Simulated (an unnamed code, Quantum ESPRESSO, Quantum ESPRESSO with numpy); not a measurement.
# Quantum ESPRESSO and the unnamed code on the carriers of CdF2, part 3 of 4

Wanted: the same band-edge quantities of CdF2 from two programs at one cell.

Quantum ESPRESSO 7.5 and the unnamed code; DFT LDA, scalar-relativistic, plane waves, GBRV ultrasoft pseudopotentials (the session's first sound run).

So far. Step 2 (Ground state, Quantum ESPRESSO): At this level the gap is 2.93 eV on the k-mesh of the self-consistent run, which can miss the band edges. Step 4 (Effective masses, Quantum ESPRESSO): The refined gap is 2.913 eV, 22 meV under the value on the ground-state mesh, which misses an extremum.

**6. Deformation potentials, Quantum ESPRESSO**

Levels of different cells share no zero. Differences between bands need none; single edges are taken against the potential at the nuclei.

Numbers from this step:

- bulk modulus: 127.6 GPa
- conduction volume potential: -4.605 eV, from the electrostatic potential at the nuclei
- valence volume potential: -1.12 eV, from the electrostatic potential at the nuclei
- C11: 203.9 GPa
- C12: 88.9 GPa
- C44: 25.9 GPa
- effective acoustic potentials: 4.61 eV, electrons, as the scattering model takes them: the volume part, with a shear part where a uniaxial potential or b and d were obtained; below cubic symmetry the r.m.s. over the strain directions that were run, each counted once
- volume deformation potential of the gap: -3.486 eV, dE_gap/dlnV
- pressure coefficient of the gap: 27.3 meV/GPa

Central differences at +-0.01; hydro per unit volume strain; trig: xy = yz = xz; mean over a degenerate set; potential at the nuclei: smooth potential under a Gaussian of 0.2 Å, mean over atoms; neither reference gives absolute potentials. Deformation, by row:

```
strain        band  point  kx (Å⁻¹)  ky (Å⁻¹)  kz (Å⁻¹)  dE/d(strain), from the electrostatic potential at the nuclei (eV)  the same from the deepest semicore band (eV)  lowest branch less the mean (eV)  highest branch less the mean (eV)
 hydro  conduction      Γ         0         0         0                                                             -4.605                                             -                                 -                                  -
 hydro     valence      W         0     0.592     1.184                                                              -1.12                                             -                                 -                                  -
    zz  conduction      Γ         0         0         0                                                             -4.604                                             -                                 -                                  -
    zz     valence      W         0     0.592     1.184                                                             -1.411                                             -                                 -                                  -
    zz     valence      W         0     1.184     0.592                                                             -0.542                                             -                                 -                                  -
  trig  conduction      Γ         0         0         0                                                              0.024                                             -                                 -                                  -
  trig     valence      W         0     0.592     1.184                                                             -0.009                                             -                                 -                                  -
```

One per cent more volume, by uniform scaling, moves the gap of 2.91 eV by -35 meV.

**7. Zone-centre phonons and dielectric response, Quantum ESPRESSO**

Polar scattering is set by the two dielectric constants and the longitudinal optical modes, which linear response at the zone centre gives.

This step: DFT LDA, scalar-relativistic, plane waves, GBRV ultrasoft pseudopotentials (Quantum ESPRESSO 7.5).

ph.in

```
phonons
&inputph
   prefix = 'x'
   outdir = './tmp'
   fildyn = 'g.dyn'
   tr2_ph = 1.0d-16
   epsil = .true.
/
0.000000000 0.000000000 0.000000000
```

scf.in

```
&control
   calculation = 'scf'
   prefix = 'x'
   outdir = './tmp'
   pseudo_dir = './pseudo'
   tprnfor = .true.
   tstress = .true.
/
&system
   ibrav = 0
   nat = 3
   ntyp = 2
   ecutwfc = 45.0
   ecutrho = 270.0
   occupations = 'fixed'
   nbnd = 15
/
&electrons
   conv_thr = 1.0d-12
   mixing_beta = 0.7
   electron_maxstep = 100
/
ATOMIC_SPECIES
 Cd    112.4140  Cd.upf
 F      18.9984  F.upf
CELL_PARAMETERS angstrom
     0.000000000    2.653749197    2.653749197
     2.653749197    0.000000000    2.653749197
     2.653749197    2.653749197    0.000000000
ATOMIC_POSITIONS crystal
 Cd     0.000000000   0.000000000   0.000000000
 F      0.250000000   0.250000000   0.250000000
 F      0.750000000   0.750000000   0.750000000
K_POINTS automatic
 6 6 6 0 0 0
```

Started as:

```sh
$ OMP_NUM_THREADS=1 mpirun -n 4 ph.x -nk 4 -in ph.in > ph.out
```

The log of the run:

```text
[banner, memory and clock lines left out]
Program PHONON v.7.5

     ./tmp/x.save/

     IMPORTANT: XC functional enforced from input :
     Exchange-correlation= PZ
                           (   1   1   0   0   0   0   0)
     Any further DFT definition will be discarded
     Please, verify this is what you really want

     G-vector sticks info

     negative rho (up, down):  2.076E-02 0.000E+00
     Reading collected, re-writing distributed wavefunctions in ./tmp/

     Number and degeneracy of irreps per q-point
       N         xq(1)         xq(2)         xq(3)   N irreps
       1   0.000000000   0.000000000   0.000000000       3
        3   3   3

     Calculation of q =    0.0000000   0.0000000   0.0000000

     phonons

     bravais-lattice index     =            0
     lattice parameter (alat)  =       7.0921  a.u.
     unit-cell volume          =     252.2355 (a.u.)^3
     number of atoms/cell      =            3
     number of atomic types    =            2
     kinetic-energy cut-off    =      45.0000  Ry
     charge density cut-off    =     270.0000  Ry
     convergence threshold     =      1.0E-16
     beta                      =       0.7000
     number of iterations used =            4
     Exchange-correlation= PZ
                           (   1   1   0   0   0   0   0)

     celldm(1)=    7.09208  celldm(2)=    0.00000  celldm(3)=    0.00000
     celldm(4)=    0.00000  celldm(5)=    0.00000  celldm(6)=    0.00000

     crystal axes: (cart. coord. in units of alat)
               a(1) = (  0.0000  0.7071  0.7071 )
               a(2) = (  0.7071  0.0000  0.7071 )
               a(3) = (  0.7071  0.7071  0.0000 )

     reciprocal axes: (cart. coord. in units 2 pi/alat)
               b(1) = ( -0.7071  0.7071  0.7071 )
               b(2) = (  0.7071 -0.7071  0.7071 )
               b(3) = (  0.7071  0.7071 -0.7071 )

     Atoms inside the unit cell:

     Cartesian axes

     site n.  atom      mass           positions (alat units)
        1  Cd    112.4140   tau(    1) = (    0.00000    0.00000    0.00000  )
        2  F      18.9984   tau(    2) = (    0.35355    0.35355    0.35355  )
        3  F      18.9984   tau(    3) = (    1.06066    1.06066    1.06066  )

     Computing dynamical matrix for
                    q = (   0.0000000   0.0000000   0.0000000 )

     49 Sym.Ops. (with q -> -q+G )

     G cutoff =  343.9945  (  18883 G-vectors)     FFT grid: ( 40, 40, 40)
     G cutoff =  229.3297  (  10177 G-vectors)  smooth grid: ( 32, 32, 32)
     number of k points=    16
                       cart. coord. in units 2pi/alat
        k(    1) = (   0.0000000   0.0000000   0.0000000), wk =   0.0092593
        k(    2) = (   0.1178511   0.1178511  -0.1178511), wk =   0.0740741
        k(    3) = (   0.2357023   0.2357023  -0.2357023), wk =   0.0740741
        k(    4) = (  -0.3535534  -0.3535534   0.3535534), wk =   0.0370370
        k(    5) = (   0.2357023   0.0000000  -0.0000000), wk =   0.0555556
        k(    6) = (   0.3535534   0.1178511  -0.1178511), wk =   0.2222222
        k(    7) = (  -0.2357023  -0.4714045   0.4714045), wk =   0.2222222
        k(    8) = (  -0.1178511  -0.3535534   0.3535534), wk =   0.2222222
        k(    9) = (   0.0000000  -0.2357023   0.2357023), wk =   0.1111111
        k(   10) = (   0.4714045   0.0000000  -0.0000000), wk =   0.0555556
        k(   11) = (  -0.1178511  -0.5892557   0.5892557), wk =   0.2222222
        k(   12) = (  -0.0000000  -0.4714045   0.4714045), wk =   0.1111111
        k(   13) = (  -0.7071068   0.0000000   0.0000000), wk =   0.0277778
        k(   14) = (  -0.2357023  -0.4714045   0.7071068), wk =   0.2222222
        k(   15) = (  -0.1178511  -0.3535534   0.5892557), wk =   0.2222222
        k(   16) = (  -0.7071068   0.2357023   0.0000000), wk =   0.1111111

     PseudoPot. # 1 for Cd read from file:
     ./pseudo/Cd.upf
     Pseudo is Ultrasoft + core correction, Zval = 12.0
     Using radial grid of  889 points,  6 beta functions with:
                l(1) =   0
                l(2) =   0
                l(3) =   1
                l(4) =   1
                l(5) =   2
                l(6) =   2
     Q(r) pseudized with  6 coefficients,  rinner =    1.000   1.000   1.000
                                                       1.000   1.000

     PseudoPot. # 2 for F  read from file:
     ./pseudo/F.upf
     Pseudo is Ultrasoft, Zval =  7.0
     Using radial grid of  799 points,  4 beta functions with:
                l(1) =   0
                l(2) =   0
                l(3) =   1
                l(4) =   1
     Q(r) pseudized with  8 coefficients,  rinner =    0.950   0.950   0.950

     Mode symmetry, O_h (m-3m)  point group:

     Electric field:
     Dielectric constant
     Born effective charges as d Force / d E

     Atomic displacements:
     There are    3 irreducible representations

     Representation     1      3 modes -  To be done

     Representation     2      3 modes -  To be done

     Representation     3      3 modes -  To be done

     Alpha used in Ewald sum =   2.6000

     negative rho (up, down):  2.076E-02 0.000E+00

     Electric Fields Calculation

      thresh= 1.000E-02 alpha_mix =  0.700 |ddv_scf|^2 =  2.856E-08

      thresh= 1.690E-05 alpha_mix =  0.700 |ddv_scf|^2 =  1.668E-09

      thresh= 4.084E-06 alpha_mix =  0.700 |ddv_scf|^2 =  4.018E-11

      thresh= 6.339E-07 alpha_mix =  0.700 |ddv_scf|^2 =  4.319E-13

      thresh= 6.572E-08 alpha_mix =  0.700 |ddv_scf|^2 =  5.431E-15

      thresh= 7.370E-09 alpha_mix =  0.700 |ddv_scf|^2 =  2.373E-17

     End of electric fields calculation

          Dielectric constant in cartesian axis

          (       2.919963957       0.000000000       0.000000000 )
          (       0.000000000       2.919963957      -0.000000000 )
          (      -0.000000000       0.000000000       2.919963957 )

          Effective charges (d Force / dE) in cartesian axis without acoustic sum rule applied (asr)

           atom    1  Cd    Mean Z*:        2.44849
      Ex  (        2.44849        0.00000        0.00000 )
      Ey  (        0.00000        2.44849        0.00000 )
      Ez  (        0.00000        0.00000        2.44849 )
           atom    2  F     Mean Z*:       -1.22221
      Ex  (       -1.22221       -0.00000       -0.00000 )
      Ey  (        0.00000       -1.22221       -0.00000 )
      Ez  (       -0.00000        0.00000       -1.22221 )
           atom    3  F     Mean Z*:       -1.22221
      Ex  (       -1.22221        0.00000        0.00000 )
      Ey  (        0.00000       -1.22221       -0.00000 )
      Ez  (       -0.00000       -0.00000       -1.22221 )

          Effective charges Sum: Mean:        0.00406
              0.00406        0.00000        0.00000
              0.00000        0.00406        0.00000
              0.00000        0.00000        0.00406

          Effective charges (d Force / dE) in cartesian axis with asr applied:
           atom    1  Cd    Mean Z*:        2.44713
      E*x (        2.44713        0.00000        0.00000 )
      E*y (        0.00000        2.44713        0.00000 )
      E*z (        0.00000        0.00000        2.44713 )
           atom    2  F     Mean Z*:       -1.22357
      E*x (       -1.22357       -0.00000       -0.00000 )
      E*y (       -0.00000       -1.22357       -0.00000 )
      E*z (       -0.00000       -0.00000       -1.22357 )
           atom    3  F     Mean Z*:       -1.22357
      E*x (       -1.22357        0.00000       -0.00000 )
      E*y (       -0.00000       -1.22357       -0.00000 )
      E*z (       -0.00000       -0.00000       -1.22357 )

     Representation #   1 modes #   1   2   3

     Self-consistent Calculation

      thresh= 1.000E-02 alpha_mix =  0.700 |ddv_scf|^2 =  1.253E-06

      thresh= 1.119E-04 alpha_mix =  0.700 |ddv_scf|^2 =  3.637E-09

      thresh= 6.031E-06 alpha_mix =  0.700 |ddv_scf|^2 =  2.201E-11

      thresh= 4.691E-07 alpha_mix =  0.700 |ddv_scf|^2 =  7.811E-14

      thresh= 2.795E-08 alpha_mix =  0.700 |ddv_scf|^2 =  1.672E-16

      thresh= 1.293E-09 alpha_mix =  0.700 |ddv_scf|^2 =  5.645E-18

     End of self-consistent calculation

     Convergence has been achieved

     Representation #   2 modes #   4   5   6

     Self-consistent Calculation

      thresh= 1.000E-02 alpha_mix =  0.700 |ddv_scf|^2 =  7.050E-07

      thresh= 8.396E-05 alpha_mix =  0.700 |ddv_scf|^2 =  5.631E-09

      thresh= 7.504E-06 alpha_mix =  0.700 |ddv_scf|^2 =  4.022E-10

      thresh= 2.005E-06 alpha_mix =  0.700 |ddv_scf|^2 =  6.352E-13

      thresh= 7.970E-08 alpha_mix =  0.700 |ddv_scf|^2 =  7.599E-15

      thresh= 8.717E-09 alpha_mix =  0.700 |ddv_scf|^2 =  4.264E-17

     End of self-consistent calculation

     Convergence has been achieved

     Representation #   3 modes #   7   8   9

     Self-consistent Calculation

      thresh= 1.000E-02 alpha_mix =  0.700 |ddv_scf|^2 =  1.717E-06

      thresh= 1.310E-04 alpha_mix =  0.700 |ddv_scf|^2 =  1.451E-07

      thresh= 3.809E-05 alpha_mix =  0.700 |ddv_scf|^2 =  6.956E-11

      thresh= 8.340E-07 alpha_mix =  0.700 |ddv_scf|^2 =  1.843E-12

      thresh= 1.358E-07 alpha_mix =  0.700 |ddv_scf|^2 =  3.519E-15

      thresh= 5.932E-09 alpha_mix =  0.700 |ddv_scf|^2 =  7.102E-17

     End of self-consistent calculation

     Convergence has been achieved

     Number of q in the star =    1
     List of q in the star:
          1   0.000000000   0.000000000   0.000000000

          Dielectric constant in cartesian axis

          (       2.919963957       0.000000000       0.000000000 )
          (       0.000000000       2.919963957      -0.000000000 )
          (      -0.000000000       0.000000000       2.919963957 )

          Effective charges (d Force / dE) in cartesian axis without acoustic sum rule applied (asr)

           atom    1  Cd    Mean Z*:        2.44849
      Ex  (        2.44849        0.00000        0.00000 )
      Ey  (        0.00000        2.44849        0.00000 )
      Ez  (        0.00000        0.00000        2.44849 )
           atom    2  F     Mean Z*:       -1.22221
      Ex  (       -1.22221       -0.00000       -0.00000 )
      Ey  (        0.00000       -1.22221       -0.00000 )
      Ez  (       -0.00000        0.00000       -1.22221 )
           atom    3  F     Mean Z*:       -1.22221
      Ex  (       -1.22221        0.00000        0.00000 )
      Ey  (        0.00000       -1.22221       -0.00000 )
      Ez  (       -0.00000       -0.00000       -1.22221 )

          Effective charges Sum: Mean:        0.00406
              0.00406        0.00000        0.00000
              0.00000        0.00406        0.00000
              0.00000        0.00000        0.00406

          Effective charges (d Force / dE) in cartesian axis with asr applied:
           atom    1  Cd    Mean Z*:        2.44713
      E*x (        2.44713        0.00000        0.00000 )
      E*y (        0.00000        2.44713        0.00000 )
      E*z (        0.00000        0.00000        2.44713 )
           atom    2  F     Mean Z*:       -1.22357
      E*x (       -1.22357       -0.00000       -0.00000 )
      E*y (       -0.00000       -1.22357       -0.00000 )
      E*z (       -0.00000       -0.00000       -1.22357 )
           atom    3  F     Mean Z*:       -1.22357
      E*x (       -1.22357        0.00000       -0.00000 )
      E*y (       -0.00000       -1.22357       -0.00000 )
      E*z (       -0.00000       -0.00000       -1.22357 )

     Diagonalizing the dynamical matrix

     q = (    0.000000000   0.000000000   0.000000000 )

 **************************************************************************
     freq (    1) =      -0.273996 [THz] =      -9.139528 [cm-1]
     freq (    2) =      -0.273996 [THz] =      -9.139528 [cm-1]
     freq (    3) =      -0.273996 [THz] =      -9.139528 [cm-1]
     freq (    4) =       7.179464 [THz] =     239.481152 [cm-1]
     freq (    5) =       7.179464 [THz] =     239.481152 [cm-1]
     freq (    6) =       7.179464 [THz] =     239.481152 [cm-1]
     freq (    7) =       9.532056 [THz] =     317.955159 [cm-1]
     freq (    8) =       9.532056 [THz] =     317.955159 [cm-1]
     freq (    9) =       9.532056 [THz] =     317.955159 [cm-1]
 **************************************************************************

     Mode symmetry, O_h (m-3m)  point group:

     freq (   1-   3) =         -9.1  [cm-1]   --> T_1u G_15  G_4- I
     freq (   4-   6) =        239.5  [cm-1]   --> T_1u G_15  G_4- I
     freq (   7-   9) =        318.0  [cm-1]   --> T_2g G_25' G_5+ R
```

Hardware: 4 MPI ranks of Arm Neoverse V1, shared host.

ε∞:

```
2.92 0.00 0.00
0.00 2.92 0.00
0.00 0.00 2.92
```

Born charge (rows field, columns displacement), before the sum rule (e), principal values of the symmetric part by kind of site:

```csv
atom,atoms with these values,low,middle,high,mean
Cd1,1,2.45,2.45,2.45,2.45
F2,2,-1.22,-1.22,-1.22,-1.22
```

In full for F2:

```
-1.22  0.00  0.00
 0.00 -1.22  0.00
 0.00  0.00 -1.22
```

Normalised displacements of the dynamical-matrix file; no sum rule. Modes at Γ, with each element's share of the kinetic energy (negative means imaginary):

| mode | frequency (cm⁻¹) | symmetry | Cd % | F % |
| --- | --- | --- | --- | --- |
| 1 | -9.1 | T_1u G_15 G_4- I | 75 | 25 |
| 2 | -9.1 | T_1u G_15 G_4- I | 75 | 25 |
| 3 | -9.1 | T_1u G_15 G_4- I | 75 | 25 |
| 4 | 239.5 | T_1u G_15 G_4- I | 25 | 75 |
| 5 | 239.5 | T_1u G_15 G_4- I | 25 | 75 |
| 6 | 239.5 | T_1u G_15 G_4- I | 25 | 75 |
| 7 | 318.0 | T_2g G_25' G_5+ R | 0 | 100 |
| 8 | 318.0 | T_2g G_25' G_5+ R | 0 | 100 |
| 9 | 318.0 | T_2g G_25' G_5+ R | 0 | 100 |

Displacements in mode 6 (239.5 cm⁻¹), the largest set to 1:
```
Cd1 -0.06 -0.34  0.10
F2   0.16  1.00 -0.28
F3   0.16  1.00 -0.28
```

Displacements in mode 7 (318.0 cm⁻¹), the largest set to 1:
```
Cd1  0.00  0.00  0.00
F2  -0.37  0.44  1.00
F3   0.37 -0.44 -1.00
```

The three lowest modes stand at up to 9 cm⁻¹ in size, where pure translations would give zero.

**8. Modes, infrared intensities and the static constant, Quantum ESPRESSO**

The dynamical matrix is diagonalised with the sum rule, and the modes' dipoles give the ionic part of the static constant.

dynmat.in

```
&input
   fildyn = 'g.dyn'
   asr = 'simple'
   fileig = 'dynmat.eig'
   lperm = .true.
/
```

Started as:

```sh
$ dynmat.x -in dynmat.in > dynmat.out
```

The log of the run:

```text
[banner, memory and clock lines left out]
Program DYNMAT v.7.5

     Reading Dynamical Matrix from file g.dyn
     ...Force constants read
     ...epsilon and Z* read
     A direction for q was not specified:TO-LO splitting will be absent

     Polarizability (A^3 units)
     multiply by 0.609761 for Clausius-Mossotti correction
         5.710746    0.000000   -0.000000
         0.000000    5.710746    0.000000
         0.000000   -0.000000    5.710746

     IR activities are in (D/A)^2/amu units

# mode   [cm-1]    [THz]      IR
    1     -0.00   -0.0000    0.0000
    2     -0.00   -0.0000    0.0000
    3      0.00    0.0000    0.0000
    4    239.75    7.1875    4.8651
    5    239.75    7.1875    4.8651
    6    239.75    7.1875    4.8651
    7    318.19    9.5392    0.0000
    8    318.19    9.5392    0.0000
    9    318.19    9.5392    0.0000

Electronic dielectric permittivity tensor (relative, adimensional)
         2.919964    0.000000   -0.000000
         0.000000    2.919964    0.000000
         0.000000   -0.000000    2.919964

 ... with zone-center polar mode contributions
         7.749705   -0.000000   -0.000000
        -0.000000    7.749705    0.000000
        -0.000000    0.000000    7.749705

00    -0.000000   0.000000   )
 (  0.702883   0.000000     0.077170   0.000000     0.000000   0.000000   )
 ( -0.702883   0.000000    -0.077170   0.000000     0.000000   0.000000   )
     freq (    9) =       9.539200 [THz] =     318.193478 [cm-1]
 ( -0.000000   0.000000     0.000000   0.000000    -0.000000   0.000000   )
 ( -0.000000   0.000000    -0.000000   0.000000    -0.707107   0.000000   )
 (  0.000000   0.000000     0.000000   0.000000     0.707107   0.000000   )
 **************************************************************************
```

Unit eigenvectors of the mass-weighted matrix after the sum rule; no LO-TO term. Modes at Γ, with each element's share of the kinetic energy:

```csv
mode,frequency (cm⁻¹),symmetry,Cd %,F %
1,0.0,T_1u G_15 G_4- I,75,25
2,0.0,T_1u G_15 G_4- I,75,25
3,0.0,T_1u G_15 G_4- I,75,25
4,239.8,T_1u G_15 G_4- I,25,75
5,239.8,T_1u G_15 G_4- I,25,75
6,239.8,T_1u G_15 G_4- I,25,75
7,318.2,T_2g G_25' G_5+ R,0,100
8,318.2,T_2g G_25' G_5+ R,0,100
9,318.2,T_2g G_25' G_5+ R,0,100
```

Each mode apart, no LO-TO term. Lines of the infrared spectrum (strongest = 100):

| position (cm⁻¹) | lines merged | label | IR intensity, relative |
| --- | --- | --- | --- |
| 240 | 3 | T_1u G_15 G_4- I | 100 |
| 318 | 3 | T_2g G_25' G_5+ R | 0.0 |

ε₀ (ions relaxed, fixed cell):

```
7.75 0.00 0.00
0.00 7.75 0.00
0.00 0.00 7.75
```

The highest mode in this list at Γ, 318.2 cm⁻¹, is mostly motion of F (100 % of the kinetic energy). The strongest infrared line lies at 240 cm⁻¹ (T_1u G_15 G_4- I).

(Part 3 of 4 ends here.)

[Launcher and loader lines and one remark on files are left out of these logs.]

[Logs are printed without paths, hosts, clocks, repeated set-up lines and the standing remarks that a program may print on its own settings, such as how far it seeks lower states.]

[Hosts, paths, dates, database ids (printed as entryN), source tags and the programs' standing remarks are cut or masked in the printed files.]
